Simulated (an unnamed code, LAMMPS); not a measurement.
**A ladder of settings on aqueous NH4+ and HSO4-, 4.9 mol of salt per kg of water at 330 K (179 atoms)**

One fixed geometry of aqueous NH4+ and HSO4-, 4.9 mol of salt per kg of water at 330 K (179 atoms) is solved on a ladder of settings. A setting counts as converged where the r.m.s. difference of forces stays under 1 % of the r.m.s. force.

Main program and level: unnamed code; Kohn-Sham DFT, PBE+D4, PAW (set soft_2), plane waves.

**1. The structure**

The cell holds 179 atoms: 61 O, 4 S, 110 H and 4 N. Cell: a = 11.956 Å, b = 11.956 Å, c = 11.956 Å, α = 90.0°, β = 90.0°, γ = 90.0°. 45 H2O, 4 NH4+, 4 HSO4- placed at random, at 1.24 g/cm³; overlaps pushed apart, then 10 ps at 420 K with MMFF94 bonds, angles, torsions, charges and radii (Halgren, J. Comput. Chem. 17, 490 (1996)) in harmonic and 12-6 forms; SPC/E water (Berendsen, Grigera and Straatsma, J. Phys. Chem. 91, 6269 (1987)). Snapshot after 20 ps at 330 K and fixed volume.

Before any run, some limits are plain. The network of contacts between molecules at the start is that of the classical potential that made the cell, and needn't be the one that DFT or experiment would give. The concentration wasn't checked against solubility and may exceed it. The density was typed from a rule of thumb and may lie off the real one at this temperature. The Brillouin zone is sampled at Γ only, in a cell whose shortest periodic width is 12 Å.

**2. How the cell was made**

A classical potential makes the cell.

This step: classical MD, MMFF94 bonds, angles, torsions, charges and radii (Halgren, J. Comput. Chem. 17, 490 (1996)) in harmonic and 12-6 forms; SPC/E water (Berendsen, Grigera and Straatsma, J. Phys. Chem. 91, 6269 (1987)) (LAMMPS 22 Jul 2025 - Update 4).

in.lmp

```
# aqueous NH4+ and HSO4-, 4.9 mol of salt per kg of water
units real
atom_style full
boundary p p p
bond_style harmonic
angle_style harmonic
dihedral_style opls
improper_style harmonic
special_bonds lj 0 0 0.5 coul 0 0 0.75
read_data data.lmp
neigh_modify delay 0 every 1 check yes one 4000
comm_modify cutoff 12.0
timestep 0.5
thermo_style custom step time temp pe press density
thermo_modify norm yes
# push overlapping molecules apart
pair_style soft 2.6
pair_coeff * * 0.0
variable a equal ramp(1,60)
fix ad all adapt 1 pair soft a * * v_a
velocity all create 420 38066 mom yes dist gaussian
fix lim all nve/limit 0.03
fix lan all langevin 420 420 50 38067 zero yes
thermo 1000
run 3000 post no
unfix ad
pair_style lj/cut/coul/long 9.0
pair_modify mix arithmetic tail yes
pair_coeff 1 1 0.0763 3.0430   # O
pair_coeff 2 2 0.2681 3.4180   # S
pair_coeff 3 3 0.0763 3.0960   # O
pair_coeff 4 4 0.0100 1.2000   # H
pair_coeff 5 5 0.0721 3.3270   # N
pair_coeff 6 6 0.1553 3.1660   # O
# [... 20 lines left out ...]
compute msd all msd com yes
thermo 5000
fix md all nvt temp 330 330 100
run 20000 post no
print "== T330: mean square displacement over the hold $(c_msd[4]:%.2f) A^2"
unfix md
uncompute msd
write_dump all custom T330.dump id type xs ys zs modify sort id
```

The run is started by

```bash
$ lmp -in in.lmp -log none -nocite
```

Numbers of over 12 decimals in the logs are rounded to 6 here.

What it wrote:

```text
LAMMPS (22 Jul 2025 - Update 4)
Reading data file ...
  orthogonal box = (0 0 0) to (11.956 11.956 11.956)
  179 atoms
  orthogonal box = (0 0 0) to (11.956 11.956 11.956)
  126 bonds
  97 angles
  12 dihedrals
   Step          Time           Temp          PotEng         Press         Density
         0   0              420            0.58737777     11298.858      1.234999
      1000   500            410.02139      1.2750624      56109.228      1.234999
      2000   1000           371.12089      1.259648       56285.612      1.234999
      3000   1500           398.99337      1.2376173      72783.47       1.234999
[... 30 lines left out ...]
   Step          Time           Temp          PotEng         Press         Density
[... 4 lines left out ...]
   Step          Time           Temp          PotEng         Press         Density
[... 2 lines left out ...]
     25000   24000          351.29387     -8.9900867      2046.478       1.234999
     30000   29000          327.34852     -8.9922201     -2148.1739      1.234999
     35000   34000          348.12213     -8.9939798      1591.9224      1.234999
     37000   36000          355.47018     -8.891308       252.60606      1.234999
== T330: mean square displacement over the hold 18.45 A^2
```

The input also reads data.lmp (atoms, bonds and types; not printed here).

**3. Plane-wave single point**

The first run fixes the reference, at a cutoff of 420 eV.

input.yaml

```yaml
crystal:
  lattice:
    - [11.956, 0.0, 0.0]
    - [0.0, 11.956, 0.0]
    - [0.0, 0.0, 11.956]
  atoms:
    - { symbol: O, position: [0.40903, 0.82411, 0.2644] }
    - { symbol: S, position: [0.4929, 0.77138, 0.3538] }
    - { symbol: O, position: [0.57009, 0.70945, 0.28503] }
    - { symbol: O, position: [0.41319, 0.70625, 0.41442] }
    - { symbol: O, position: [0.53327, 0.8659, 0.41928] }
    - { symbol: H, position: [0.34648, 0.84338, 0.31231] }
    - { symbol: O, position: [0.27478, 0.81545, 0.81181] }
    - { symbol: S, position: [0.3819, 0.88014, 0.85316] }
    - { symbol: O, position: [0.39682, 0.84696, 0.96835] }
    - { symbol: O, position: [0.3533, 0.992, 0.83101] }
    - { symbol: O, position: [0.46322, 0.83251, 0.78204] }
    - { symbol: H, position: [0.28469, 0.81291, 0.72785] }
    - { symbol: O, position: [0.13779, 0.99864, 0.84223] }
    - { symbol: S, position: [0.09269, 0.08901, 0.76031] }
    - { symbol: O, position: [0.00552, 0.1434, 0.82947] }
    - { symbol: O, position: [0.04751, 0.02162, 0.67311] }
    - { symbol: O, position: [0.19191, 0.15022, 0.73105] }
    - { symbol: H, position: [0.21479, 0.00996, 0.83404] }
    - { symbol: O, position: [0.15456, 0.77151, 0.25671] }
    - { symbol: S, position: [0.13654, 0.86507, 0.3579] }
    - { symbol: O, position: [0.04924, 0.93968, 0.32427] }
    - { symbol: O, position: [0.23983, 0.91998, 0.35349] }
    - { symbol: O, position: [0.11358, 0.79663, 0.45209] }
    - { symbol: H, position: [0.18758, 0.81525, 0.19674] }
    - { symbol: "N", position: [0.05559, 0.80437, 0.91694] }
    - { symbol: H, position: [0.10952, 0.74386, 0.94774] }
    - { symbol: H, position: [0.02534, 0.84949, 0.98759] }
    - { symbol: H, position: [0.00051, 0.77926, 0.85349] }
    - { symbol: H, position: [0.11106, 0.86278, 0.89368] }
    - { symbol: "N", position: [0.84438, 0.46551, 0.4931] }
    - { symbol: H, position: [0.92608, 0.49132, 0.48526] }
    - { symbol: H, position: [0.84535, 0.3923, 0.44635] }
    [... 141 atom lines left out ...]
    - { symbol: O, position: [0.48046, 0.07106, 0.46497] }
    - { symbol: H, position: [0.39836, 0.07763, 0.47953] }
    - { symbol: H, position: [0.49843, 0.99283, 0.44143] }
    - { symbol: O, position: [0.86553, 0.6947, 0.11647] }
    - { symbol: H, position: [0.78562, 0.70398, 0.09355] }
    - { symbol: H, position: [0.90619, 0.76699, 0.10569] }
kpoints:
  mp_grid: { grid: [1, 1, 1] }
hamiltonian:
  xc: pbe
  dispersion: d4
scf:
  occupations: { method: gaussian, width: 0.05 }
output:
  forces: true
  stress: true
  populations: true
  dos:
    method: { smearing: { sigma: 0.15 } }
    de: 0.1
    projected: { site_lists: { H: [H], "N": ["N"], O: [O], S: [S] } }
  eigenvalues: true
  write_density: true
  write_potential: true
  volumetric_format: npy
  elf: true
```

The run is started by

```bash
$ dft run input.yaml --threads 8 --pin off --max-ram 15872MiB --backend cpu --events-out ev --progress --plain --runs-dir out
```

What it wrote:

```text
Engine: dft, aarch64-unknown-linux-gnu
Pseudopotentials: kind: paw
Pseudopotential: O, paw, valence charge 6, recommended cutoff 420 eV (normal), O.paw
Pseudopotential: S, paw, valence charge 6, recommended cutoff 420 eV (normal), S.paw
Pseudopotential: H, paw, valence charge 1, recommended cutoff 420 eV (normal), H.paw
Pseudopotential: N, paw, valence charge 5, recommended cutoff 420 eV (normal), N.paw
Functional definition: PBE
  parameter kappa = 0.804
  parameter beta = 0.066725
  exchange = pbe_x(kappa = kappa, mu = beta*pi^2/3)
  correlation = pbe_c(beta = beta)
Crystal: 179 atoms, lattice volume = 1709.062 Å³
Basis set: ecut = 420 eV, 33371 PW (Γ), exchange–correlation on 160×160×160 points (8 copies of the dense FFT grid, shifted against one another)
Bands: 439, of which v1, the nominal top of the filled ones, is band 260 counted from 1 (259 counted from 0)
Symmetry: 1 space group operations
Space group: P1 (ITA 1), of the structure as read, at distance tolerance 1.2e-4 Å
k-points: 1
Non-local potential: O, projectors of the file, l = 0: 2, l = 1: 2, l = 2: 1
Non-local potential: S, projectors of the file, l = 0: 2, l = 1: 2, l = 2: 2
Non-local potential: H, projectors of the file, l = 0: 2, l = 1: 1
Non-local potential: N, projectors of the file, l = 0: 2, l = 1: 2, l = 2: 1
PAW form: soft (Blöchl's): semilocal exchange-correlation on the pseudo side does not see the compensation charge
PAW one-centre angular grid: O, 110 points (default); XC on 64 Gauss nodes
PAW one-centre angular grid: S, 110 points (default); XC on 64 Gauss nodes
PAW one-centre angular grid: H, 110 points (default); XC on 64 Gauss nodes
PAW one-centre angular grid: N, 110 points (default); XC on 64 Gauss nodes
Initial density: superposition of atomic densities (neutral atoms: chi_scale 0, normalization atom), corrected by the library's trained network
Initial wavefunctions: pseudopotential atomic-orbital guess
Functional: x = pbe(κ = 0.804, μ = 0.219515), c = pbe(β = 0.066725)
SCF iter   1: F=—  HF=-41523.440546 eV  |F-HF|=—  |Δ(HF+E_count)|=         —  Δρ=3.43e-3  dr2=2.65e-1  ethr=1.77e-3  ⟨swp⟩=5.0  Hψ=1962  notcnv=0  defer=153
preconditioner: auto → Resta (q_TF=auto, 2.238 Å⁻¹)  ε∞=2.3  [insulator: Δε(μ)=4.237 eV  Ē_g=17.708 eV  σ=0.050 eV  W_gap=1.00  n_scr=340 (ndim 8)  ℏωp=20.3 eV  f_vac=0.241  D(μ)=0.00/eV (n_scr^D=0)  ε∞_Penn≈2.3]
SCF iter   2: F=—  HF=-41523.304473 eV  |F-HF|=—  |Δ(HF+E_count)|=   1.36e-1  Δρ=1.78e-3  dr2=5.80e-2  ethr=5.09e-5  ⟨swp⟩=2.0  Hψ=770  notcnv=0  defer=170
SCF iter   3: F=—  HF=-41523.285245 eV  |F-HF|=—  |Δ(HF+E_count)|=   1.92e-2  Δρ=7.70e-4  dr2=1.52e-2  ethr=1.11e-5  ⟨swp⟩=2.0  Hψ=537  notcnv=0  defer=170
SCF iter   4: F=—  HF=-41523.281274 eV  |F-HF|=—  |Δ(HF+E_count)|=   3.97e-3  Δρ=2.56e-4  dr2=1.22e-3  ethr=2.93e-6  ⟨swp⟩=2.0  Hψ=525  notcnv=0  defer=170
SCF iter   5: F=—  HF=-41523.281208 eV  |F-HF|=—  |Δ(HF+E_count)|=   6.64e-5  Δρ=1.36e-4  dr2=2.71e-4  ethr=2.35e-7  ⟨swp⟩=2.0  Hψ=528  notcnv=0  defer=170
SCF iter   6: F=—  HF=-41523.281211 eV  |F-HF|=—  |Δ(HF+E_count)|=   3.67e-6  Δρ=5.13e-5  dr2=3.75e-5  ethr=5.21e-8  ⟨swp⟩=2.0  Hψ=527  notcnv=0  defer=170
SCF iter   7: F=—  HF=-41523.280848 eV  |F-HF|=—  |Δ(HF+E_count)|=   3.64e-4  Δρ=1.52e-5  dr2=3.16e-6  ethr=7.20e-9  ⟨swp⟩=2.0  Hψ=695  notcnv=0  defer=170
SCF iter   8: F=—  HF=-41523.280849 eV  |F-HF|=—  |Δ(HF+E_count)|=   1.89e-6  Δρ=8.09e-6  dr2=9.77e-7  ethr=6.08e-10  ⟨swp⟩=3.0  Hψ=529  notcnv=0  defer=170
SCF iter   9: F=-41523.280849 eV  HF=-41523.280849 eV  |F-HF|=1.43e-8  |Δ(HF+E_count)|=   2.23e-8  Δρ=2.10e-6  dr2=6.64e-8  ethr=1.92e-11  ⟨swp⟩=20.0  Hψ=4284  notcnv=0
SCF 1 converged in 9 iterations: F = -41523.280849 eV  dr2 = 6.64e-8
  greatest PAW one-centre occupation: 0.882 electrons in one spin orbital (limit 2), on the O atom at site 21 (counted from 0), in its partial waves of l = 0
WARN: The input density's exchange-correlation potential varies sharply where the density is thin. Do not read a vacuum level from v_tot or v_xc, or from such a field of the output density. On a cell that repeats whose density bears no net charge and no dipole along the vacuum's axis use v_es (v_loc + v_h of the components); [...]
SCF converged after 9 iterations
Free energy (F): -41523.280849 eV
Harris-Foulkes:  -41523.280849 eV  (|F-HF|=1.43e-8)
Internal energy: -41523.280849 eV  (E = F + TS)
E sigma→0 (E₀):  -41523.280849 eV
Fermi energy:    0.925896 eV
--- Per-component energies (eV) ---
  E_band       = -4709.185517
  E_kinetic    = 13222.687884
  E_local      = -43002.724500  (includes V_loc(G=0)·N_el)
  E_nonlocal   = 3410.592560
  E_hartree    = 15840.543795
  E_xc         = -6080.680052
  E_vxc        = -7624.020662  (∫ρ·V_xc dr)
  E_paw        = -12652.937499  (= ΣΔE_a)
  E_vpaw       = -2396.835799  (= ΣTr[D̂ρ^β])
  E_aug_tail   = 0.023708  (compensation charges beyond the density's cutoff)
  E_ewald      = -12253.514804
  E_disp       = -7.271941  (pairwise vdW)
  E_smearing   = -0.000000  (= −TS)
  E_closure    = -0.000000  (closes the sum)
  Σ components = -41523.280849   (vs F -41523.280849, Δ=0.00e0)
--- Forces (eV/Å), atoms counted from 1 ---
  atom   1  O      0.93854284     0.32829464    -1.20045231
  atom   2  S     -0.62290871     2.07397082    -1.26803463
  atom   3  O      0.93756554    -0.51533471     1.05002687
  atom   4  O     -0.76007427    -2.40653248     2.78660975
  atom   5  O      0.55700793    -0.39474851    -0.11153220
  atom   6  H     -1.03322085     0.77371905     0.03146553
  atom   7  O     -1.06140247    -0.82108103    -0.71038742
  atom   8  S     -2.55503656    -2.40148912     0.98614970
  atom   9  O     -0.03084524     0.10998087     1.14546072
  atom  10  O      0.04866040     4.09126095    -0.00998832
  atom  11  O      3.29493336    -1.07285012    -2.04849661
  atom  12  H     -0.67392320    -0.57896260     0.59501026
  atom  13  O     -1.84110948    -0.24915270     1.35721412
  atom  14  S     -1.61310795    -0.63211332     1.39730262
[...]
atom 178  H      0.42725376     0.40288006     0.40923799
  atom 179  H     -0.90274386     0.10341105     0.04245364
  max |Σ_I F_I| component: 7.80e-5 eV/Å
--- Stress (GPa, compression-positive) ---
        1.035526       0.386605      -0.296548
        0.386604       1.198616      -0.883499
       -0.296548      -0.883499      -0.661065
  P = ⅓ Tr σ = 0.5244 GPa (5.244 kbar)
--- Band table (eV) ---
  k-point 0: bands = ["-26.3999", "-25.8667", "-25.7317", "-25.5743", [... 423 levels ...], "11.8657", "11.8936", "11.9374", "11.9792", "12.0247", "12.0589", "12.0963", "12.1300", "12.2115", "12.2412", "12.2873", "12.3099"]
--- Löwdin populations: 179 sites ---
  site symbol       q [e]
     0      O      6.6661
     1      S      3.4877
     2      O      6.6815
[...]
178      H      0.6268
  spilling = 0.013568 (of n_electrons = 520.000000)
```

It took 21 s on 8 threads of Arm Neoverse V1, shared host; peak memory 2.3 GiB.

The column dr2 measures how far the density is from self-consistency, as an energy; F and HF (Harris–Foulkes) agree once it is small.

The program notes that the exchange-correlation potential is rough where the density is thin.

Read from the output:

* free energy: -41523.2808 eV
* free energy per atom: -231.9736 eV/atom
* SCF cycles: 9
* pressure: 0.5244 GPa
* r.m.s. force component: 0.8213 eV/Å
* longest force: 4.663 eV/Å
* Fermi energy: 0.9259 eV
* gap (highest filled to lowest empty level): 4.049 eV
* spilling of the projection: 0.01357

The r.m.s. force component of 0.82 eV/Å and the pressure of 0.52 GPa set the scale for the differences below.

**4. Dispersion D3(BJ)**

One dispersion term is swapped for another; the reference holds D4. Such a term doesn't depend on the density, so the levels stay.

This step: Kohn-Sham DFT, PBE+D3(BJ), PAW (set soft_2), plane waves (unnamed code).

input.yaml, as its differences from that of step 3:

```diff
@@ -11,3 +11,3 @@
   xc: pbe
-  dispersion: d4
+  dispersion: d3bj
 scf:
@@ -23,5 +23 @@
   eigenvalues: true
-  write_density: true
-  write_potential: true
-  volumetric_format: npy
-  elf: true
```

What it wrote:

```text
[...]
Crystal: 179 atoms, lattice volume = 1709.062 Å³
Basis set: ecut = 420 eV, 33371 PW (Γ), exchange–correlation on 160×160×160 points (8 copies of the dense FFT grid, shifted against one another)
Bands: 439, of which v1, the nominal top of the filled ones, is band 260 counted from 1 (259 counted from 0)
Symmetry: 1 space group operations
[...]
k-points: 1
[...]
SCF iter   1: F=—  HF=-41524.100897 eV  |F-HF|=—  |Δ(HF+E_count)|=         —  Δρ=3.43e-3  dr2=2.65e-1  ethr=1.77e-3  ⟨swp⟩=5.0  Hψ=1962  notcnv=0  defer=153
[...]
SCF iter   8: F=—  HF=-41523.941200 eV  |F-HF|=—  |Δ(HF+E_count)|=   1.89e-6  Δρ=8.09e-6  dr2=9.77e-7  ethr=6.08e-10  ⟨swp⟩=3.0  Hψ=529  notcnv=0  defer=170
SCF iter   9: F=-41523.941200 eV  HF=-41523.941200 eV  |F-HF|=1.46e-8  |Δ(HF+E_count)|=   2.23e-8  Δρ=2.10e-6  dr2=6.61e-8  ethr=1.92e-11  ⟨swp⟩=14.0  Hψ=3106  notcnv=0
SCF 1 converged in 9 iterations: F = -41523.941200 eV  dr2 = 6.61e-8
[...]
SCF converged after 9 iterations
Free energy (F): -41523.941200 eV
[...]
Internal energy: -41523.941200 eV  (E = F + TS)
E sigma→0 (E₀):  -41523.941200 eV
Fermi energy:    0.925896 eV
[...]
Σ components = -41523.941200   (vs F -41523.941200, Δ=0.00e0)
--- Forces (eV/Å), atoms counted from 1 ---
  atom   1  O      0.94794173     0.32546454    -1.20698637
  atom   2  S     -0.61630819     2.07262853    -1.26611015
  atom   3  O      0.93896216    -0.51663123     1.05688861
  atom   4  O     -0.75707904    -2.40724322     2.79037157
[...]
atom 179  H     -0.89731222     0.11141247     0.04186694
  max |Σ_I F_I| component: 7.31e-5 eV/Å
--- Stress (GPa, compression-positive) ---
        1.010349       0.383236      -0.296075
        0.383236       1.174424      -0.883048
       -0.296075      -0.883048      -0.683463
  P = ⅓ Tr σ = 0.5004 GPa (5.004 kbar)
--- Band table (eV) ---
[...]
--- Löwdin populations: 179 sites ---
  site symbol       q [e]
     0      O      6.6661
     1      S      3.4877
     2      O      6.6815
[...]
178      H      0.6268
  spilling = 0.013568 (of n_electrons = 520.000000)
```

Elapsed: 18 s, on 8 threads; peak memory 2.3 GiB; 2.2 min of CPU time.

Forces differ from the reference by 8.1 meV/Å r.m.s., 0.99 % of their size; the pressure by -0.024 GPa.

(Continued in part 2 of 3.)

[Logs are printed without paths, hosts, clocks, repeated set-up lines and the standing remarks that a program may print on its own settings, such as how far it seeks lower states.]

[Hosts, paths, dates, database ids (printed as entryN), source tags and the programs' standing remarks are cut or masked in the printed files.]

[The MMFF94 radii named for the starting cell were scaled by 0.96; in molecules described by MMFF94, hydrogen bound to N, O or S took a small fixed 12-6 site in their place.]
